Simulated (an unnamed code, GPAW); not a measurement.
# Accuracy in the optics of InGaSe2 (model structure), part 2 of 2

Aim: to see which settings the spectrum of InGaSe2 (model structure) depends on. The cell was made here by substitution or stacking, whether or not such a phase is known. The cell is first relaxed with the unnamed code.

GPAW 26.7.0; DFT, revPBE, plane-wave PAW (GPAW data sets), scalar-relativistic, RPA, optical limit.

So far. Step 3 (Ground state): There is a gap, 1.29 eV on this mesh (points off the mesh can give less), so no carriers' term is needed. Step 6 (Tetrahedron sum): The static polarisability goes from 4.08 to 4.06 Å.

## (8) Local-field cutoff, 100 eV (continued)

The Im polarisability per area has structure finer than the step of the table below, so its rows give means over 0.5 eV, whole bins alone (the curve runs from 0 to 17.6 eV). Peaks (eV: height): base run 9.35: 0.375, 13.86: 1.32, 15.54: 1.15; local-field cutoff, 100 eV 9.35: 0.374, 13.86: 1.32, 15.54: 1.15.

The runs together. Table of Im polarisability per area by photon energy; means over each step:

```
photon energy (eV)  base run (Å)  local-field cutoff, 100 eV (Å)
               0.5        3.2e-4                          3.2e-4
               1.0        9.6e-4                          9.6e-4
               1.5       0.00919                         0.00916
               2.0        0.0159                          0.0159
               2.5        0.0216                          0.0215
               3.0        0.0254                          0.0253
               3.5        0.0296                          0.0295
               4.0        0.0340                          0.0339
               4.5        0.0830                          0.0826
               5.0        0.0677                          0.0679
               5.5        0.0823                          0.0823
               6.0         0.127                           0.127
               6.5        0.0915                          0.0916
               7.0        0.0792                          0.0793
               7.5        0.0992                          0.0993
               8.0         0.169                           0.169
               8.5         0.213                           0.212
               9.0         0.258                           0.258
               9.5         0.325                           0.325
              10.0         0.263                           0.264
              10.5         0.261                           0.261
              11.0         0.483                           0.482
              11.5         0.526                           0.526
              12.0         0.643                           0.643
              12.5         0.732                           0.731
              13.0         0.960                           0.959
              13.5          1.18                            1.18
              14.0          1.22                            1.22
              14.5          1.12                            1.12
              15.0         0.951                           0.954
              15.5         0.969                           0.973
              16.0         0.750                           0.754
              16.5         0.750                           0.749
              17.0         0.721                           0.720
```

## (9) Scissors of 1 eV

The gap is opened by hand; the transitions move up and the static response falls.

df.py reads:

```python
from gpaw.response.df import DielectricFunction

df = DielectricFunction('full.gpw', frequencies={'type': 'nonlinear', 'domega0': 0.03, 'omega2': 8},
                        ecut=80,
                        eta=0.05,
                        nbands=61,
                        truncation='2D',
                        eshift=1,
                        txt='df.txt')
for direction in ['x']:
    df.get_polarizability(xc='RPA', direction=direction, filename=f'df_{direction}.csv')
```

The run is started by

```console
$ OMP_NUM_THREADS=1 python df.py
```

Numbers of over 12 decimals in the logs are rounded to 6 here.

The program printed:

```text
Using integrator: PointIntegrator
NonLinearFrequencyDescriptor(from 0.000 to 33.644 eV, 410 points)
Nonperiodic BCs:  [False False  True]
Using integrator: PointIntegrator
NonLinearFrequencyDescriptor(from 0.000 to 33.644 eV, 410 points)
Nonperiodic BCs:  [False False  True]

Calculating chi0 body with:
    Ground state adapter containing:
    Number of spins: 1
    Number of kpoints: 324
    Number of irreducible kpoints: 37
    Number of completely occupied states: 14
    Number of partially occupied states: 14

    Linear response parametrization:
    q_c: [0.0, 0.0, 0.0]
[...]
Calculating chi0 optical extensions with:
    Ground state adapter containing:
    Number of spins: 1
    Number of kpoints: 324
    Number of irreducible kpoints: 37
    Number of completely occupied states: 14
    Number of partially occupied states: 14

    Linear response parametrization:
    Number of frequency points: 410
    Planewave cutoff: 80.0
    Number of bands: 61
    Number of planewaves: 433
    Broadening (eta): 0.05
Integrating chi0 head and wings.

Symmetries of q_c:
    Direct symmetries (Uq -> q): 6
    Indirect symmetries (TUq -> q): 6
In total 12 allowed symmetries.

37 groups of equivalent kpoints. 88.580247% reduction.

Integral kind: spectral function wings
```

Numbers from this step:

- static polarisability along x: 3.371 Å

The absorbance of the free sheet has structure finer than the step of the table below, so its rows give means over 0.5 eV, whole bins alone (the curve runs from 0 to 17.6 eV). Peaks (eV: height): base run 4.16: 26.2, 4.61: 19.0, 6.23: 17.3; scissors of 1 eV 5.12: 30.7, 5.61: 22.4, 7.21: 19.8.

The runs together. Table of absorbance of the free sheet by photon energy; means over each step:

```
photon energy (eV)  base run (%)  scissors of 1 eV (%)
               0.5       0.00477               0.00212
               1.0        0.0231               0.00868
               1.5         0.223                0.0226
               2.0         0.984                0.0548
               2.5          2.60                 0.373
               3.0          4.04                  1.47
               3.5          8.66                  3.62
               4.0          21.3                  5.33
               4.5          16.8                  10.9
               5.0          13.0                  25.0
               5.5          12.0                  19.9
               6.0          14.5                  15.3
               6.5          14.3                  14.1
               7.0          13.0                  16.7
               7.5          10.2                  16.3
               8.0          8.64                  14.8
               8.5          6.51                  11.6
               9.0          7.02                  9.77
               9.5          6.62                  7.34
              10.0          6.14                  7.86
              10.5          5.47                  7.39
              11.0          4.94                  6.83
              11.5          4.79                  6.06
              12.0          3.79                  5.47
              12.5          3.26                  5.28
              13.0          2.56                  4.17
              13.5          2.77                  3.58
              14.0          2.40                  2.82
              14.5          2.60                  3.02
              15.0          2.66                  2.61
              15.5          3.01                  2.83
              16.0          3.01                  2.90
              16.5          2.97                  3.27
              17.0          2.70                  3.27
```

The static polarisability goes from 4.08 to 3.37 Å.

## (10) Result

Missteps, static runs and runs along another axis are left out of this table.

The series side by side:

```
no.                       run  static polarisability along x (Å)
  1  dielectric function, RPA                              4.081
  2           tetrahedron sum                              4.058
  3          scissors of 1 eV                              3.371
```

## (11) Summary of results

| Quantity | Value |
| --- | --- |
| static polarisability along x | 4.08 Å |

**Reading.** The static polarisability, missteps apart, moves most in “scissors of 1 eV” (-17 %). It changes by under 1 % in “tetrahedron sum”. On the mesh the gap is 1.29 eV and the least direct gap 1.38 eV, so on this mesh the band edges lie at different points. Across the runs of step 10 the static polarisability along x runs from 3.37 Å (scissors of 1 eV) to 4.08 Å (dielectric function, RPA). Excitons and phonon-assisted transitions are missing; revPBE gaps are as a rule too small, which pulls the onset down and the polarisability up. Spin-orbit coupling is left out although heavy atoms are present. The curves end at 18 eV, about where the summed bands run out. GPAW gives the polarisability directly, with the Coulomb interaction cut off across the sheet. In the base run the sum runs over mesh points 0.10 Å⁻¹ apart with no interpolation, so peaks are partly noise of the mesh and static values carry its error.

[Machine, clock and banner lines and Python warnings are left out of the logs.]

[Logs are printed without paths, hosts, clocks, repeated set-up lines and the standing remarks that a program may print on its own settings, such as how far it seeks lower states.]

[Hosts, paths, dates, database ids (printed as entryN), source tags and the programs' standing remarks are cut or masked in the printed files.]
